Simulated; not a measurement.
## SiO2 (Quartz): G0W0 under other settings

A base run on SiO2 (Quartz), then changed inputs.

Method: G0W0 on PBE, plane waves, PAW; PAW set soft_1.

**1. Starting point**

It takes space group P3_121 (No. 152, trigonal). Conventional cell: a = 4.916 Å, b = 4.916 Å, c = 5.409 Å, α = 90.00°, β = 90.00°, γ = 120.00°. Nearest to Si lie 4 O at 1.61 Å. Nearest to O lie 2 Si at 1.61 Å. Farther neighbours and most contacts between anions are not listed.

The cell and positions come from the Crystallography Open Database and are kept as given unless a step says otherwise.

**2. The base run: 6×6×2 mesh, 257 empty bands, screening to 100 eV, plasmon pole, PAW set soft_1 files**

G0W0 replaces the xc potential by the self-energy, built once from these orbitals. Only a window of levels is corrected, while the sums run over the empty bands that the input names. This step takes PAW set soft_1 files.

Input file input.yaml:

```yaml
crystal:
  lattice:
    - [4.9158, 0.0, 0.0]
    - [-2.4579, 4.2572076799, 0.0]
    - [0.0, 0.0, 5.4091]
  atoms:
    - { symbol: Si, position: [0.5303, 0.0, 0.3333333333] }
    - { symbol: Si, position: [0.0, 0.5303, 0.6666666667] }
    - { symbol: Si, position: [0.4697, 0.4697, 0.0] }
    - { symbol: O, position: [0.1462, 0.4142, 0.881] }
    - { symbol: O, position: [0.5858, 0.732, 0.2143333333] }
    - { symbol: O, position: [0.268, 0.8538, 0.5476666667] }
    - { symbol: O, position: [0.4142, 0.1462, 0.119] }
    - { symbol: O, position: [0.732, 0.5858, 0.7856666667] }
    - { symbol: O, position: [0.8538, 0.268, 0.4523333333] }
kpoints:
  mp_grid: { grid: [6, 6, 2] }
hamiltonian:
  xc: pbe
  pseudopotentials: { kind: paw, paw: { folder: soft_1 } }
scf:
  occupations: { method: fixed }
gw:
  n_empty_bands: 257
  ecut_chi: 100
  qp_bands: [v3, c3]
  qp_kpoints: band_edges
  screening: { model: godby_needs }
```

Launch:

```
dft run input.yaml --threads 4 --pin off --max-ram 138240MiB --backend cuda --events-out ev --progress --plain --runs-dir out --devices 1 --max-vram 26GiB
```

Numbers of over 12 decimals in the logs are rounded to 6 here.

The program printed:

```text
GPUs: using 1 of 1 available (devices: 1).
Engine: dft, x86_64-unknown-linux-gnu
Pseudopotentials: kind: paw
Pseudopotential: Si, paw, valence charge 4, recommended cutoff 420 eV (normal), soft_1/Si.paw
Pseudopotential: O, paw, valence charge 6, recommended cutoff 420 eV (normal), soft_1/O.paw
Functional definition: PBE
  parameter kappa = 0.804
  parameter beta = 0.066725
  exchange = pbe_x(kappa = kappa, mu = beta*pi^2/3)
  correlation = pbe_c(beta = beta)
device memory: the entry about to start is reckoned to put 2.3 GiB on a device that reports 63.6 GiB free (of which the cap on the GPU budget leaves the run 26.0 GiB)
GPU FFT provider: cuFFT
GPU libraries: cuBLAS 13.8.2, cuFFT 12.4.0, cuSOLVER 12.3.4
Crystal: 9 atoms, lattice volume = 113.199 Å³
Basis set: ecut = 420 eV, 2209 PW (Γ)
Bands: 33, of which v1, the nominal top of the filled ones, is band 24 counted from 1 (23 counted from 0)
Symmetry: 6 space group operations
Space group: P3121 (ITA 152), of the structure as read, at distance tolerance 4.8e-5 Å
k-points: 14 of 72 (time reversal used)
Non-local potential: Si, projectors of the file, l = 0: 2, l = 1: 2, l = 2: 1
Non-local potential: O, projectors of the file, l = 0: 2, l = 1: 2, l = 2: 1
PAW form: soft (Blöchl's): semilocal exchange-correlation on the pseudo side does not see the compensation charge
PAW one-centre angular grid: Si, 110 points (default); XC on 64 Gauss nodes
PAW one-centre angular grid: O, 110 points (default); XC on 64 Gauss nodes
Initial density: superposition of atomic densities (chi_scale 0.1, normalization cell, long waves kept (reshape's long-wave potential 0.01 eV rms))
Initial wavefunctions: pseudopotential atomic-orbital guess
GPU buffer pool allocated for 51840 grid points (all kernels)
GPU transforms: local potential and band sums: pruned to the plane-wave sphere, on 36×36×40
Functional: x = pbe(κ = 0.804, μ = 0.219515), c = pbe(β = 0.066725)
SCF iter   1: F=—  HF=-5327.310034 eV  |F-HF|=—  |Δ(HF+E_count)|=         —  Δρ=1.35e-1  dr2=1.84e1  ethr=3.10e-3  ⟨swp⟩=5.0  Hψ=1958  notcnv=0  defer=83
preconditioner: auto → Resta (q_TF=auto, 2.365 Å⁻¹)  ε∞=2.8  [insulator: Δε(μ)=7.406 eV  Ē_g=18.274 eV  n_scr=22 (ndim 8)  ℏωp=24.2 eV  f_vac=0.003  ε∞_Penn≈2.8]
SCF iter   2: F=—  HF=-5322.203973 eV  |F-HF|=—  |Δ(HF+E_count)|=    5.11e0  Δρ=4.39e-2  dr2=9.34e-1  ethr=3.10e-3  ⟨swp⟩=3.7  Hψ=1253  notcnv=0  defer=80
SCF iter   3: F=—  HF=-5322.139274 eV  |F-HF|=—  |Δ(HF+E_count)|=   6.47e-2  Δρ=2.18e-2  dr2=2.99e-1  ethr=1.95e-3  ⟨swp⟩=2.0  Hψ=456  notcnv=0  defer=93
SCF iter   4: F=—  HF=-5322.157019 eV  |F-HF|=—  |Δ(HF+E_count)|=   1.77e-2  Δρ=1.61e-3  dr2=2.25e-3  ethr=6.23e-4  ⟨swp⟩=3.0  Hψ=793  notcnv=0  defer=94
[...]
E_xc         = -604.017256
  E_vxc        = -698.164911  (∫ρ·V_xc dr)
  E_paw        = -2519.150676  (= ΣΔE_a)
  E_vpaw       = -274.983643  (= ΣTr[D̂ρ^β])
  E_aug_tail   = 0.005007  (compensation charges beyond the density's cutoff)
  E_ewald      = -1888.974903
  E_smearing   = -0.000000  (= −TS)
  E_closure    = 0.000000  (closes the sum)
  Σ components = -5322.161663   (vs F -5322.161663, Δ=0.00e0)
--- Band table (eV; the first three rows and the last of 14) ---
  k-point 0: bands = [... 20 lower, 1.5079, 1.8205, 2.1930, 2.1930, 8.5060, 11.8294, 11.8294, 12.2834, ... 5 higher]
  k-point 1: bands = [... 20 lower, 1.3086, 2.2919, 2.2919, 2.4149, 10.4573, 10.4573, 11.5754, 12.2593, ... 5 higher]
  k-point 2: bands = [... 20 lower, 1.5086, 1.7232, 2.2459, 2.2820, 8.9302, 11.8084, 11.8687, 12.3218, ... 5 higher]
  k-point 13: bands = [... 20 lower, 1.5706, 1.7439, 1.9218, 1.9218, 11.5329, 12.3161, 12.3161, 12.6111, ... 5 higher]
--- G₀W₀: ω_p = 24.1800 eV, 72 q-points, 257 empty bands' worth ---
  eigenvalues of the whole cell's RPA ε∞ on this k-mesh (on a slab, of 1 + 4πα/V) = 2.3525, 2.3525, 2.3856; static W/v taken at q = 0 is 0.419216
  GN-PPA: 1252504/4778269 pairs with Re ω̃² < 0 across q-mesh
  bands read: the sum over 281 bands ends inside a degenerate multiplet in 1 slot, whose members it reads at an even weight; the widest, k=1: bands 281 to 282 (counted from 1) at 1/2 each
  gw.qp_kpoints: band_edges: 13 of 14 stored k-points solved, in 1 pass; an edge of the gap read off the rows below is read off those points alone
    valence top: of the k-points left out ik 13 came nearest to being solved in a further pass, in band 24 (counted from 1, as in the quasiparticle table): it holds the edge there only if its correction is more favourable than any solved in that band by at least 0.584 eV; those differ by 0.073 eV
    conduction bottom: of the k-points left out ik 13 came nearest to being solved in a further pass, in band 25 (counted from 1, as in the quasiparticle table): it holds the edge there only if its correction is more favourable than any solved in that band by at least 3.027 eV; those differ by 0.781 eV
    ik  band        ε_KS         Σx   Σc(E_QP)       V_xc       Z   E_QP_lin       E_QP  E_QP is
     0    22      1.8205   -26.3961     4.3907   -20.3098  0.8165     0.1085     0.1249  root
     0    23      2.1930   -26.2970     4.3236   -20.3260  0.8174     0.5304     0.5455  root
     0    24      2.1930   -26.2970     4.3236   -20.3260  0.8174     0.5304     0.5455  root
     0    25      8.5060    -7.8233    -3.3931   -12.4045  0.8713     9.6993     9.6942  root
     0    26     11.8294    -6.6235    -3.8069   -11.9548  0.8648    13.3640    13.3538  root
     0    27     11.8294    -6.6235    -3.8069   -11.9548  0.8648    13.3640    13.3538  root
     1    22      2.2919   -26.7791     4.3799   -20.7860  0.8166     0.6643     0.6788  root
     1    23      2.2919   -26.7791     4.3799   -20.7860  0.8166     0.6643     0.6788  root
[...]
12    24      2.5060   -26.8465     4.3494   -20.9224  0.8170     0.9178     0.9313  root
    12    25     11.4447    -8.5240    -3.6933   -13.8449  0.8592    13.0834    13.0722  root
    12    26     11.4447    -8.5240    -3.6933   -13.8449  0.8592    13.0834    13.0722  root
    12    27     11.9297    -8.6359    -3.6280   -13.9239  0.8573    13.6015    13.5898  root
[key lines of the parts left out:]
SCF converged after 8 iterations
Free energy (F): -5322.161663 eV
Fermi energy:    2.505985 eV
```

Elapsed: 24 s, on 1 × NVIDIA H100 80GB HBM3 (shared by 3 runs) with 4 threads of AMD EPYC 7R13 (Zen 3), shared host; peak memory 1.8 GiB; 64 s of CPU time.

Reading the cycles: dr2 is the Hartree energy of the density residual (eV), the measure of convergence; HF is the Harris–Foulkes estimate of the energy, which meets the free energy F at convergence.

This step gave:

| Property | Result |
| --- | --- |
| bands summed | 281 |
| plasmon-pole fit frequency | 24.18 eV |
| RPA ε∞ on this mesh (eigenvalues) | 2.352, 2.352, 2.386 |
| plane waves in the screening matrix | 243 |
| q-points in the mesh | 72 |
| G0W0 gap on the mesh | 8.763 eV |
| k of the valence top | 0.3333, 0.3333, 0 |
| k of the conduction bottom | 0, 0, 0 |
| starting gap on the mesh | 6.000 eV |
| Z at the valence top | 0.8170 |
| Z at the conduction bottom | 0.8713 |
| least direct G0W0 gap on the computed points | 9.149 eV |

The gap on the mesh goes from 6.00 eV to 8.76 eV, a correction of +2.76 eV. Between the two edge states, bare exchange in place of the xc potential would open the gap by 10.51 eV, and correlation takes back 7.74 eV.

**3. Variant: plasmon pole at a typed frequency**

Edit input.yaml of step 2 so:

```diff
@@ -28 +28,2 @@
   screening: { model: godby_needs }
+  plasmon_pole_fit_frequency: 5
```

The program printed:

```text
GPUs: using 1 of 1 available (devices: 1).
[...]
GPU FFT provider: cuFFT
GPU libraries: cuBLAS 13.8.2, cuFFT 12.4.0, cuSOLVER 12.3.4
Crystal: 9 atoms, lattice volume = 113.199 Å³
Basis set: ecut = 420 eV, 2209 PW (Γ)
Bands: 33, of which v1, the nominal top of the filled ones, is band 24 counted from 1 (23 counted from 0)
[... 1 set-up line as in the run before ...]
[...]
k-points: 14 of 72 (time reversal used)
[...]
GPU buffer pool allocated for 51840 grid points (all kernels)
[...]
SCF iter   1: F=—  HF=-5327.310034 eV  |F-HF|=—  |Δ(HF+E_count)|=         —  Δρ=1.35e-1  dr2=1.84e1  ethr=3.10e-3  ⟨swp⟩=5.0  Hψ=1958  notcnv=0  defer=83
[...]
SCF iter   8: F=-5322.161663 eV  HF=-5322.161663 eV  |F-HF|=9.37e-9  |Δ(HF+E_count)|=   4.56e-7  Δρ=2.27e-6  dr2=6.07e-9  ethr=2.08e-10  ⟨swp⟩=13.8  Hψ=2492  notcnv=0
SCF 1 converged in 8 iterations: F = -5322.161663 eV  dr2 = 6.07e-9
[...]
NSCF: frozen V_eff on 14 k-points
[...]
G₀W₀ screening: q 1/14
[... further progress lines ...]
SCF converged after 8 iterations
Free energy (F): -5322.161663 eV
[...]
Internal energy: -5322.161663 eV  (E = F + TS)
E sigma→0 (E₀):  -5322.161663 eV
Fermi energy:    2.505985 eV
[...]
--- Band table (eV; the first three rows and the last of 14) ---
  k-point 0: bands = [... 20 lower, 1.5079, 1.8205, 2.1930, 2.1930, 8.5060, 11.8294, 11.8294, 12.2834, ... 5 higher]
  k-point 1: bands = [... 20 lower, 1.3086, 2.2919, 2.2919, 2.4149, 10.4573, 10.4573, 11.5754, 12.2593, ... 5 higher]
  k-point 2: bands = [... 20 lower, 1.5086, 1.7232, 2.2459, 2.2820, 8.9302, 11.8084, 11.8687, 12.3218, ... 5 higher]
  k-point 13: bands = [... 20 lower, 1.5706, 1.7439, 1.9218, 1.9218, 11.5329, 12.3161, 12.3161, 12.6111, ... 5 higher]
--- G₀W₀: ω_p = 5.0000 eV, 72 q-points, 257 empty bands' worth ---
[...]
GN-PPA: 1381812/4778269 pairs with Re ω̃² < 0 across q-mesh
[...]
0    22      1.8205   -26.3961     4.5151   -20.3098  0.7959     0.2302     0.2494  root
     0    23      2.1930   -26.2970     4.4424   -20.3260  0.7972     0.6468     0.6644  root
     0    24      2.1930   -26.2970     4.4424   -20.3260  0.7972     0.6468     0.6644  root
     0    25      8.5060    -7.8233    -3.3571   -12.4045  0.8578     9.7373     9.7301  root
     0    26     11.8294    -6.6235    -3.7729   -11.9548  0.8494    13.4018    13.3879  root
     0    27     11.8294    -6.6235    -3.7729   -11.9548  0.8494    13.4018    13.3879  root
     1    22      2.2919   -26.7791     4.4949   -20.7860  0.7965     0.7770     0.7938  root
     1    23      2.2919   -26.7791     4.4949   -20.7860  0.7965     0.7770     0.7938  root
[...]
12    24      2.5060   -26.8465     4.4617   -20.9224  0.7972     1.0279     1.0436  root
    12    25     11.4447    -8.5240    -3.6808   -13.8449  0.8434    13.1001    13.0847  root
    12    26     11.4447    -8.5240    -3.6808   -13.8449  0.8434    13.1001    13.0847  root
    12    27     11.9297    -8.6359    -3.6206   -13.9239  0.8412    13.6133    13.5971  root
```

Wall time 26 s (1 × NVIDIA H100 80GB HBM3 (shared by 3 runs) with 4 threads); peak memory 1.8 GiB; 57 s of CPU time.

The G0W0 gap on the mesh is 8.687 eV.

Against the base:

| setting | base | variant |
| --- | --- | --- |
| plasmon pole fit frequency | - | 5 |

| quantity | variant | base |
| --- | --- | --- |
| starting gap on the mesh | 6.000 | 6.000 |
| G0W0 gap on the mesh | 8.687 | 8.763 |
| least direct G0W0 gap on the computed points | 9.066 | 9.149 |
| Z at the valence top | 0.797 | 0.817 |
| Z at the conduction bottom | 0.858 | 0.871 |

**4. Summary of results**

* base: 8.76 eV, 24 s
* plasmon pole at a typed frequency: 8.69 eV, 26 s

Plasmon pole at a typed frequency: the gap moves by −0.08 eV. All runs here use a coarse mesh and modest cutoffs; they test settings and are not final values. The 6×6×2 mesh is coarse for this cell (its supercell is 11 Å along the shortest edge). The RPA ε∞ on it, from the PBE start, is 2.35 and 2.39; such meshes misread the long-range screening, most where the gap is narrow.

[Paths, hosts, dates, memory and timing lines, banners, echoed tables and standing remarks are left out of the program output.]

[Logs are printed without paths, hosts, clocks, repeated set-up lines and the standing remarks that a program may print on its own settings, such as how far it seeks lower states.]

[Runs of the session that timed out or met a known fault of the program may be left out.]

[Cells called generated may have been cut or substituted from an entry of the Crystallography Open Database or the Materials Project.]

[Hosts, paths, dates, database ids (printed as entryN), source tags and the programs' standing remarks are cut or masked in the printed files.]
